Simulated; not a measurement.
# CdAg (Pm-3m): following an unstable mode

Which phase does CdAg (Pm-3m) fall into along its unstable mode, and how much energy does it gain?

Calculated with an electronic-structure code; DFT PBEsol, scalar-relativistic, plane waves, PAW; PAW set soft_1.

## Step 1: Starting point

The structure is cubic, space group Pm-3m (No. 221). Conventional cell: a = 3.310 Å, b = 3.310 Å, c = 3.310 Å, α = 90.00°, β = 90.00°, γ = 90.00°. Cd has 8 Ag at 2.87 Å nearest. Nearest to Ag lie 8 Cd at 2.87 Å. Farther neighbours are not listed.

## Step 2: Phonons on a q mesh

The cell comes from relaxations at this level that are not shown. Stability and thermal properties need the whole zone. Linear response on a 4×4×4 q mesh gives force constants as far as a supercell of that size would.

input.yaml

```yaml
crystal:
  lattice:
    - [3.3099760441, 0.0, 0.0]
    - [0.0, 3.3099760441, 0.0]
    - [0.0, 0.0, 3.3099760441]
  atoms:
    - { symbol: Cd, position: [0.5, 0.5, 0.5] }
    - { symbol: Ag, position: [0.0, 0.0, 0.0] }
kpoints:
  mp_grid: { grid: [12, 12, 12] }
hamiltonian:
  xc: pbesol
  pseudopotentials: { kind: paw, paw: { folder: soft_1 }, xc_functional: pbe }
scf:
  occupations: { method: methfessel_paxton, width: 0.2 }
output:
  eigenvalues: true
phonons:
  method: dfpt
  qmesh: [4, 4, 4]
  temperatures: { t_max: 1000, t_step: 50 }
  qpath:
    path:
      - [[0.0, 0.0, 0.0], [0.0, 0.5, 0.0], [0.5, 0.5, 0.0], [0.0, 0.0, 0.0], [0.5, 0.5, 0.5], [0.0, 0.5, 0.0]]
      - [[0.5, 0.5, 0.5], [0.5, 0.5, 0.0]]
    npoints: 10
```

Run with:

```sh
$ dft run input.yaml --threads 4 --pin off --max-ram 10240MiB --backend cpu --events-out ev --progress --plain --runs-dir out
```

Numbers of over 12 decimals in the logs are rounded to 6 here.

Log:

```text
Engine: dft, x86_64-unknown-linux-gnu
Pseudopotentials: kind: paw
Pseudopotential: Cd, paw, valence charge 20, recommended cutoff 420 eV (normal), soft_1/Cd.paw
Pseudopotential: Ag, paw, valence charge 19, recommended cutoff 420 eV (normal), soft_1/Ag.paw
Functional definition: PBEsol
  exchange = pbesol_x
  correlation = pbesol_c
Crystal: 2 atoms, lattice volume = 36.264 Å³
Basis set: ecut = 420 eV, 739 PW (Γ), exchange–correlation on 48×48×48 points (8 copies of the dense FFT grid, shifted against one another)
Bands: 24, of which v1, the nominal top of the filled ones, is band 20 counted from 1 (19 counted from 0)
Symmetry: 48 space group operations
k-points: 84 of 1728
Non-local potential: Cd, projectors of the file, l = 0: 3, l = 1: 2, l = 2: 2, l = 3: 1
Non-local potential: Ag, projectors of the file, l = 0: 3, l = 1: 2, l = 2: 2, l = 3: 1
PAW form: soft (Blöchl's): semilocal exchange-correlation on the pseudo side does not see the compensation charge
PAW frozen core: Cd, regenerated for the run's functional, and the local potential with it (the file was generated under x = pbe(κ = 0.804, μ = 0.219515), c = pbe(β = 0.066725))
PAW frozen core: Ag, regenerated for the run's functional, and the local potential with it (the file was generated under x = pbe(κ = 0.804, μ = 0.219515), c = pbe(β = 0.066725))
PAW one-centre angular grid: Cd, 590 points (default); XC on 64 Gauss nodes
PAW one-centre angular grid: Ag, 590 points (default); XC on 64 Gauss nodes
Initial density: superposition of atomic densities (chi_scale 0.1, normalization cell, long waves kept (reshape's long-wave potential 0.00 eV rms))
Initial wavefunctions: pseudopotential atomic-orbital guess
Functional: x = pbesol(κ = 0.804, μ = 0.123457), c = pbesol(β = 0.046)
SCF iter   1: F=—  HF=-15707.460596 eV  |F-HF|=—  |Δ(HF+E_count)|=         —  Δρ=9.27e-2  dr2=3.68e0  ethr=3.10e-3  ⟨swp⟩=4.6  Hψ=7363  notcnv=0
preconditioner: auto → Kerker (q_TF=auto, 2.762 Å⁻¹)  [metal: Δε(μ)=0.062 eV  Ē_g=12.563 eV  σ=0.200 eV  W_gap=0.26  n_scr=18 (ndim 8)  ℏωp=29.6 eV  f_vac=0.000  D(μ)=0.69/eV (n_scr^D=0)]
SCF iter   2: F=—  HF=-15706.651186 eV  |F-HF|=—  |Δ(HF+E_count)|=   8.09e-1  S|Δr|=    0.00e0  Δρ=2.42e-2  dr2=2.35e-1  ethr=3.10e-3  ⟨swp⟩=2.0  Hψ=4248  notcnv=0  defer=31
SCF iter   3: F=—  HF=-15706.596493 eV  |F-HF|=—  |Δ(HF+E_count)|=   5.47e-2  S|Δr|=    0.00e0  Δρ=1.23e-2  dr2=4.75e-2  ethr=6.03e-4  ⟨swp⟩=1.0  Hψ=2656  notcnv=0  defer=31
SCF iter   4: F=—  HF=-15706.590333 eV  |F-HF|=—  |Δ(HF+E_count)|=   6.16e-3  S|Δr|=    0.00e0  Δρ=2.93e-3  dr2=1.85e-3  ethr=1.22e-4  ⟨swp⟩=2.4  Hψ=3110  notcnv=0  defer=31
SCF iter   5: F=—  HF=-15706.590396 eV  |F-HF|=—  |Δ(HF+E_count)|=   6.32e-5  S|Δr|=    0.00e0  Δρ=7.52e-4  dr2=1.05e-4  ethr=4.74e-6  ⟨swp⟩=2.3  Hψ=3239  notcnv=0  defer=31
SCF iter   6: F=—  HF=-15706.590384 eV  |F-HF|=—  |Δ(HF+E_count)|=   1.25e-5  S|Δr|=    0.00e0  Δρ=2.24e-4  dr2=1.37e-5  ethr=2.68e-7  ⟨swp⟩=2.0  Hψ=3212  notcnv=0  defer=31
SCF iter   7: F=—  HF=-15706.590379 eV  |F-HF|=—  |Δ(HF+E_count)|=   4.68e-6  S|Δr|=    0.00e0  Δρ=3.02e-5  dr2=2.26e-7  ethr=3.53e-8  ⟨swp⟩=2.8  Hψ=3237  notcnv=0  defer=31
SCF iter   8: F=—  HF=-15706.590384 eV  |F-HF|=—  |Δ(HF+E_count)|=   5.24e-6  S|Δr|=    0.00e0  Δρ=6.14e-6  dr2=1.05e-8  ethr=5.80e-10  ⟨swp⟩=2.1  Hψ=2918  notcnv=0  defer=31
SCF iter   9: F=—  HF=-15706.590384 eV  |F-HF|=—  |Δ(HF+E_count)|=  4.20e-10  S|Δr|=    0.00e0  Δρ=5.13e-7  dr2=1.20e-10  ethr=2.70e-11  ⟨swp⟩=2.0  Hψ=2419  notcnv=0  defer=31
SCF iter  10: F=-15706.590384 eV  HF=-15706.590384 eV  |F-HF|=3.64e-12  |Δ(HF+E_count)|=  7.28e-12  S|Δr|=    0.00e0  Δρ=1.35e-7  dr2=9.13e-12  ethr=1.00e-12  ⟨swp⟩=6.6  Hψ=8630  notcnv=0
the search or the solves at the SCF's close seem to have found levels that the self-consistency loop had missed (the run counts 1). By its estimate they hold under 1e-12 electrons; where the run keeps them, the occupations were computed again with them
SCF 1 converged in 10 iterations: F = -15706.590384 eV  dr2 = 9.13e-12
  greatest PAW one-centre occupation: 1.001 electrons in one spin orbital (limit 2), on the Ag atom at site 1 (counted from 0), in its partial waves of l = 0
phonons: the bands overlap, so this run is a metal and interpolates without the dipole-dipole term. If the crystal is really an insulator or semiconductor, its LO-TO splitting is missing
NSCF: frozen V_eff on 84 k-points
WARN: eigensolver did not converge in 4 slots of this pass, the one above among them; of largest residual over every band (k=46): 1 band(s) unlocked (lowest unlocked band 23, counted from 0; max residual 6.53e-6 eV among the unlocked bands, 6.53e-6 eV over every band); of lowest unlocked band (k=21): band 23
NSCF: frozen V_eff on 196 k-points
DFPT response loops at q = (0, 0, 0) (fractional): preconditioner auto → Kerker (q_TF=auto, 2.762 Å⁻¹) (partly filled bands, converged f_vac=0.000); β = 1.00, the filter's whole step (`scf.mixing.beta` (0.50) is not read by the response loops under this deck's `scf.mixing.preconditioner`; to damp them name `kerker` or `kerker_dos`, under which they read `scf.mixing.beta`, and type it under 1.00, their step now; both keys bind the ground state too); Broyden in place of MSR1
NSCF: frozen V_eff on 1176 k-points
DFPT response loops at q = (0, 0, 0.25) (fractional): mixed as the last ones told, above
NSCF: frozen V_eff on 686 k-points
DFPT response loops at q = (0, 0, -0.5) (fractional): mixed as the last ones told, above
NSCF: frozen V_eff on 2016 k-points
DFPT response loops at q = (0, 0.25, 0.25) (fractional): mixed as the last ones told, above
NSCF: frozen V_eff on 1176 k-points
DFPT response loops at q = (0, 0.25, -0.5) (fractional): mixed as the last ones told, above
NSCF: frozen V_eff on 686 k-points
DFPT response loops at q = (0, -0.5, -0.5) (fractional): mixed as the last ones told, above
NSCF: frozen V_eff on 1872 k-points
DFPT response loops at q = (0.25, 0.25, 0.25) (fractional): mixed as the last ones told, above
NSCF: frozen V_eff on 2016 k-points
DFPT response loops at q = (0.25, 0.25, -0.5) (fractional): mixed as the last ones told, above
NSCF: frozen V_eff on 1176 k-points
DFPT response loops at q = (0.25, -0.5, -0.5) (fractional): mixed as the last ones told, above
NSCF: frozen V_eff on 392 k-points
DFPT response loops at q = (-0.5, -0.5, -0.5) (fractional): mixed as the last ones told, above
SCF converged after 10 iterations
Stability not checked: this state was not tested for a lower state beside it, because cold or Methfessel-Paxton smearing, or corrected tetrahedra, fill the levels in a way that the test cannot read (fill_not_monotonic; see scf.lower_state_search)
Free energy (F): -15706.590384 eV
Harris-Foulkes:  -15706.590384 eV  (|F-HF|=3.64e-12)
Internal energy: -15706.590937 eV  (E = F + TS)
E sigma→0 (E₀):  -15706.590522 eV
Entropy (-TS):   0.000552 eV (0.276 meV/atom)
Fermi energy:    16.936628 eV
--- Per-component energies (eV) ---
  E_band       = -595.999252
  E_kinetic    = 908.277319
  E_local      = -4828.832696  (includes V_loc(G=0)·N_el)
  E_nonlocal   = 155.834263
  E_hartree    = 2309.814641
  E_xc         = -314.731943
  E_vxc        = -398.155755  (∫ρ·V_xc dr)
  E_paw        = -7915.271171  (= ΣΔE_a)
  E_vpaw       = -1052.752391  (= ΣTr[D̂ρ^β])
  E_aug_tail   = 0.000618  (compensation charges beyond the density's cutoff)
  E_ewald      = -6022.346669
  E_core_change = 0.664701  (= ΣΔE_core)
  E_smearing   = 0.000552  (= −TS)
  E_closure    = -0.000000  (closes the sum)
  Σ components = -15706.590384   (vs F -15706.590384, Δ=0.00e0)
--- Band table (eV; the first three rows and the last of 84) ---
  k-point 0: bands = [... 16 lower, 12.6732, 12.6732, 12.6732, 21.9813, 21.9813, 21.9813, 26.7931, 27.8996]
  k-point 1: bands = [... 16 lower, 12.6191, 12.6191, 12.6609, 21.1372, 22.1775, 22.1775, 27.1016, 27.9181]
  k-point 2: bands = [... 16 lower, 12.4775, 12.4775, 12.6270, 19.4721, 22.7437, 22.7437, 27.2534, 27.9752]
  k-point 83: bands = [... 16 lower, 12.9501, 12.9501, 19.4345, 21.1550, 21.1550, 21.1550, 21.3249, 21.3249]
--- Phonons (Γ-DFPT): 2 representative perturbations + reference (Σ response iterations 6) ---
  ASR residual: 9.764e-5 → 0.000e0 eV/Å²; symmetrization residual: 2.308e-5 eV/Å²
  ASR residual per site (eV/Å²): 9.76e-5 1.24e-5
  Γ frequencies (cm⁻¹): 0.00 0.00 0.00 135.73 135.73 135.73
--- Phonons (arbitrary-q DFPT): 10 irreducible q on the 4×4×4 mesh ---
  q = [0.0000, 0.0000, 0.0000] (star 1, of the zone-centre solve; hermiticity 1.24e-5, symmetrization 8.00e-12): -0.00 -0.00 0.00 135.73 135.73 135.73
  q = [0.0000, 0.0000, 0.2500] (star 6, 4 solved perturbations in 1848 linear systems a pass and spin channel, the states on 588 of 1728 k-point pairs; hermiticity 8.20e-6, symmetrization 3.56e-12): 54.58 54.58 72.07 126.05 126.05 136.71
  q = [0.0000, 0.0000, -0.5000] (star 3, 4 solved perturbations in 1078 linear systems a pass and spin channel, the states on 343 of 1728 k-point pairs; hermiticity 8.70e-10, symmetrization 1.43e-8): 94.36 94.36 96.20 96.20 106.13 123.34
  q = [0.0000, 0.2500, 0.2500] (star 12, 4 solved perturbations in 3108 linear systems a pass and spin channel, the states on 1008 of 1728 k-point pairs; hermiticity 7.26e-6, symmetrization 1.12e-12): -6.37 73.45 94.94 116.30 116.93 148.96
  q = [0.0000, 0.2500, -0.5000] (star 12, 6 solved perturbations on 588 of 1728 k-point pairs; hermiticity 2.31e-6, symmetrization 4.42e-8): 49.19 52.27 98.11 98.60 143.85 148.90
  q = [0.0000, -0.5000, -0.5000] (star 3, 4 solved perturbations in 1078 linear systems a pass and spin channel, the states on 343 of 1728 k-point pairs; hermiticity 3.26e-6, symmetrization 1.33e-10): -16.99 -16.99 100.41 104.07 160.38 160.38
  q = [0.2500, 0.2500, 0.2500] (star 8, 2 solved perturbations on 936 of 1728 k-point pairs; hermiticity 1.87e-6, symmetrization 6.62e-12): 49.18 49.18 77.94 131.60 135.56 135.56
  q = [0.2500, 0.2500, -0.5000] (star 12, 4 solved perturbations in 3108 linear systems a pass and spin channel, the states on 1008 of 1728 k-point pairs; hermiticity 2.26e-6, symmetrization 3.74e-8): 46.50 53.90 92.91 104.86 142.58 147.77
  q = [0.2500, -0.5000, -0.5000] (star 6, 4 solved perturbations in 1848 linear systems a pass and spin channel, the states on 588 of 1728 k-point pairs; hermiticity 1.05e-6, symmetrization 1.51e-9): 46.83 46.83 93.68 102.47 144.59 144.59
  q = [-0.5000, -0.5000, -0.5000] (star 1, 2 solved perturbations on 196 of 1728 k-point pairs; hermiticity 3.42e-13, symmetrization 3.35e-12): 98.59 98.59 98.59 115.82 115.82 115.82
  sum rule: each row above includes the acoustic sum rule's correction from the zone centre's row sums; it moved no ω² by more than (0.49 cm⁻¹)²
  mesh force constants: q→R imaginary residual 4.12e-18; ASR residual 9.764e-5 → 0.000e0 eV/Å²; symmetrization residual 5.329e-15 eV/Å²
  interpolated dispersion: 62 rows × 6 modes
  density of states and harmonic sums: on the 20×20×20 q-mesh, interpolated from the force constants of a 4×4×4 supercell (no non-analytic term)
  largest difference from the sums on the solved wave vectors: F 9.21e-2 eV, S 1.15e-4 and C_V 2.34e-5 eV/K
  zero-point energy: 0.035759 eV/cell   skipped modes (ω ≤ 0): 26, of them read as no rigid motion or as one in doubt: 23 (5.775e-2 modes/cell left out, lowest -16.99 cm⁻¹)   left out of the sums: 9.69e-3 of the cell's modes: C_V's classical limit lies that fraction below 3 k_B per atom; for a crystal, a wire or a layer, F and S can be off by more, and a phonons.interpolated_qmesh denser along its periods is the remedy for the sampling
```

Wall time 3.6 min (4 threads of Intel Xeon Platinum 8488C (Sapphire Rapids), shared host); peak memory 2.2 GiB.

This step gave:

```
volume per atom                                         : 18.13 Å³
gap on the k-mesh                                       : 0 eV
sum-rule residual before enforcement                    : 9.76e-5 eV/Å²
lowest frequency on the path                            : -16.99 cm⁻¹
point group                                             : m-3m
highest frequency on the path or at a solved wavevector : 160.4 cm⁻¹
highest optical mode at the zone centre (no LO-TO term) : 135.7 cm⁻¹
lowest optical zone-centre mode                         : 135.7 cm⁻¹
lowest mode on the q mesh (acoustic modes at Γ apart)   : -16.99 cm⁻¹
```

Frequencies (cm⁻¹) solved at each irreducible wavevector; negative means imaginary. Frequencies by wavevector, by row:

| q in reciprocal lattice units | star | mode 1 | mode 2 | mode 3 | mode 4 | mode 5 | mode 6 |
| --- | --- | --- | --- | --- | --- | --- | --- |
| 0 0 0 | 1 | 0 | 0 | 0 | 135.7 | 135.7 | 135.7 |
| 0 0 0.25 | 6 | 54.6 | 54.6 | 72.1 | 126 | 126 | 136.7 |
| 0 0 -0.5 | 3 | 94.4 | 94.4 | 96.2 | 96.2 | 106.1 | 123.3 |
| 0 0.25 0.25 | 12 | -6.4 | 73.5 | 94.9 | 116.3 | 116.9 | 149 |
| 0 0.25 -0.5 | 12 | 49.2 | 52.3 | 98.1 | 98.6 | 143.8 | 148.9 |
| 0 -0.5 -0.5 | 3 | -17 | -17 | 100.4 | 104.1 | 160.4 | 160.4 |
| 0.25 0.25 0.25 | 8 | 49.2 | 49.2 | 77.9 | 131.6 | 135.6 | 135.6 |
| 0.25 0.25 -0.5 | 12 | 46.5 | 53.9 | 92.9 | 104.9 | 142.6 | 147.8 |
| 0.25 -0.5 -0.5 | 6 | 46.8 | 46.8 | 93.7 | 102.5 | 144.6 | 144.6 |
| -0.5 -0.5 -0.5 | 1 | 98.6 | 98.6 | 98.6 | 115.8 | 115.8 | 115.8 |

Interpolated from a 4×4×4 q mesh. The phonon branches at the labelled points (cm⁻¹):

| point | branch 1 | branch 2 | branch 3 | branch 4 | branch 5 | branch 6 |
| --- | --- | --- | --- | --- | --- | --- |
| Γ | 0 | 0 | 0 | 136 | 136 | 136 |
| halfway | 55 | 55 | 72 | 126 | 126 | 137 |
| X | 94 | 94 | 96 | 96 | 106 | 123 |
| halfway | 49 | 52 | 98 | 99 | 144 | 149 |
| M | -17 | -17 | 100 | 104 | 160 | 160 |
| halfway | -6 | 74 | 95 | 116 | 117 | 149 |
| Γ | 0 | 0 | 0 | 136 | 136 | 136 |
| halfway | 49 | 49 | 78 | 132 | 136 | 136 |
| R | 99 | 99 | 99 | 116 | 116 | 116 |
| halfway | 46 | 54 | 93 | 105 | 143 | 148 |
| X | 94 | 94 | 96 | 96 | 106 | 123 |
| jump to R | 99 | 99 | 99 | 116 | 116 | 116 |
| halfway | 47 | 47 | 94 | 102 | 145 | 145 |
| M | -17 | -17 | 100 | 104 | 160 | 160 |

The phonon branches as a text plot (rows in cm⁻¹):

```
    157 |           *******                                   ***
    149 |           *      ***                      **
    142 |          *      *   ***        ***      *****     **
    135 |******   **       **   *********** *    **   **   *
    127 |   *  * **            **   *      ***   *     **
    120 |    *  *            ***             *  *        **
    112 |     *  *         ** *      ***      *****     * **
    105 |      **    ******                        ***   *  **  *
     98 |       **********   **        *      ****    ******  ***
     90 |     ** *        *          **      *  * ***** * * **
     83 |    *             **               **          *
     75 |   * *   *        *** *        *        *     *   *
     68 |         *                 *    ****         *
     61 |    *     *      *   *          ***      *  **     *
     53 |   *                   *                  ***
     46 |  *                   *       **          **        *
     38 |           *    *           **
     31 | **         *          *  *
     24 | *          *           *  *                         *
     16 |*            * *      *** *
      9 |*                    *  *
      1 |                         *                            *
     -6 |                    *
    -13 |              ******                                   *
         Γ      X      M          Γ            R        X|R     M
```

Symmetry leaves 10 wavevectors to solve. The lowest mode among them, the acoustic zeros apart, lies at q = (0, -0.5, -0.5) and is imaginary, 17.0i cm⁻¹, so the energy falls along it.

## Step 3: The mode frozen in, largest atomic shift 0 Å

The mode followed lies at q = (0, -0.5, -0.5) with frequency 17.0i cm⁻¹ and is 2-fold degenerate, the softest among the wavevectors solved. At small amplitude the distorted cell has space group no. 10 by a symmetry search on the positions. The undistorted cell that holds it gives the zero of energy on the same k mesh.

System of this step: CdAg. The structure is cubic, space group Pm-3m (No. 221). Conventional cell: a = 3.310 Å, b = 3.310 Å, c = 3.310 Å, α = 90.00°, β = 90.00°, γ = 90.00°. Nearest to Cd lie 8 Ag at 2.87 Å. Ag has 8 Cd at 2.87 Å nearest. Farther neighbours are not listed.

input.yaml, the sections that differ from step 2:

```yaml
crystal:
  lattice:
    - [-3.3099760441, 0.0, 0.0]
    - [0.0, -3.3099760441, -3.3099760441]
    - [0.0, -3.3099760441, 3.3099760441]
  atoms:
    - { symbol: Cd, position: [0.5, 0.0, 0.5] }
    - { symbol: Cd, position: [0.5, 0.5, 0.0] }
    - { symbol: Ag, position: [1.0, 0.5, 0.5] }
    - { symbol: Ag, position: [1.0, 0.0, 0.0] }
kpoints:
  mp_grid: { grid: [12, 10, 10] }
output:
  forces: true
  stress: true
  eigenvalues: true
# hamiltonian, scf: as in step 2
# phonons: removed
```

Log:

```text
[...]
Crystal: 4 atoms, lattice volume = 72.528 Å³
Basis set: ecut = 420 eV, 1459 PW (Γ), exchange–correlation on 48×64×64 points (8 copies of the dense FFT grid, shifted against one another)
Bands: 47, of which v1, the nominal top of the filled ones, is band 39 counted from 1 (38 counted from 0)
Symmetry: 32 space group operations
[...]
k-points: 147 of 1200
[...]
k-point 0: bands = [... 35 lower, 12.6707, 12.9230, 15.4409, 15.4409, 18.4760, 18.8994, 21.9808, 21.9808, ... 4 higher]
  k-point 1: bands = [... 35 lower, 12.6668, 12.8351, 14.8640, 15.6249, 18.6522, 19.4705, 21.6923, 21.7332, ... 4 higher]
  k-point 2: bands = [... 35 lower, 12.6336, 12.6570, 13.8182, 16.1086, 18.7600, 20.9366, 21.0678, 21.1009, ... 4 higher]
  k-point 146: bands = [... 35 lower, 12.9223, 15.4405, 15.4405, 15.4407, 15.4407, 18.4760, 18.4760, 18.8994, ... 4 higher]
[key lines of the parts left out:]
SCF converged after 8 iterations
Free energy (F): -31413.189259 eV
Fermi energy:    16.979917 eV
P = ⅓ Tr σ = -0.1222 GPa (-1.222 kbar)
```

The job ended after 3.5 s (4 threads; peak memory 0.67 GiB).

Numbers from this step:

| Quantity | Value |
| --- | --- |
| pressure | -0.1222 GPa |
| energy from the undistorted cell | 0 meV/atom |

The run ends at a pressure of -0.12 GPa.

## Step 4: The mode frozen in, largest atomic shift 0.08 Å

The atoms are moved along the unstable eigenvector, the largest shift by 0.08 Å, with the cell fixed.

input.yaml, the sections that differ from step 3:

```yaml
crystal:
  lattice:
    - [-3.3099760441, 0.0, 0.0]
    - [0.0, -3.3099760441, -3.3099760441]
    - [0.0, -3.3099760441, 3.3099760441]
  atoms:
    - { symbol: Cd, position: [0.5, 0.0053329262, 0.5140253723] }
    - { symbol: Cd, position: [0.5, 0.4946670738, -0.0140253723] }
    - { symbol: Ag, position: [1.0, 0.5060740534, 0.4840254941] }
    - { symbol: Ag, position: [1.0, -0.0060740534, 0.0159745059] }
# kpoints, hamiltonian, scf, output: as in step 3
```

Log:

```text
[...]
Crystal: 4 atoms, lattice volume = 72.528 Å³
Basis set: ecut = 420 eV, 1459 PW (Γ), exchange–correlation on 48×64×64 points (8 copies of the dense FFT grid, shifted against one another)
Bands: 47, of which v1, the nominal top of the filled ones, is band 39 counted from 1 (38 counted from 0)
Symmetry: 4 space group operations
[...]
k-points: 364 of 1200
[...]
k-point 0: bands = [... 35 lower, 12.6790, 12.9174, 15.4348, 15.4844, 18.4531, 18.8650, 21.9799, 22.0364, ... 4 higher]
  k-point 1: bands = [... 35 lower, 12.6743, 12.8326, 14.8884, 15.6286, 18.6432, 19.4261, 21.7542, 21.8001, ... 4 higher]
  k-point 2: bands = [... 35 lower, 12.6397, 12.6689, 13.8392, 16.1110, 18.7487, 20.7915, 21.1449, 21.2377, ... 4 higher]
  k-point 363: bands = [... 35 lower, 12.9303, 15.4394, 15.4470, 15.4536, 15.4654, 18.4527, 18.4743, 18.8892, ... 4 higher]
[key lines of the parts left out:]
SCF converged after 8 iterations
Free energy (F): -31413.190251 eV
Fermi energy:    16.978076 eV
P = ⅓ Tr σ = -0.0988 GPa (-0.988 kbar)
```

Wall time 8.8 s (4 threads); peak memory 1 GiB; 34 s of CPU time.

This step gave:

```
pressure                         : -0.09875 GPa
energy from the undistorted cell : -0.254 meV/atom
```

The energy, extrapolated to zero smearing, is -0.25 meV/atom against the undistorted cell.

The run ends at a pressure of -0.10 GPa, with forces up to 0.0048 eV/Å.

(Continued in part 2 of 2.)

[Logs are printed without paths, hosts, clocks, repeated set-up lines and the standing remarks that a program may print on its own settings, such as how far it seeks lower states.]

[Hosts, paths, dates, database ids (printed as entryN), source tags and the programs' standing remarks are cut or masked in the printed files.]
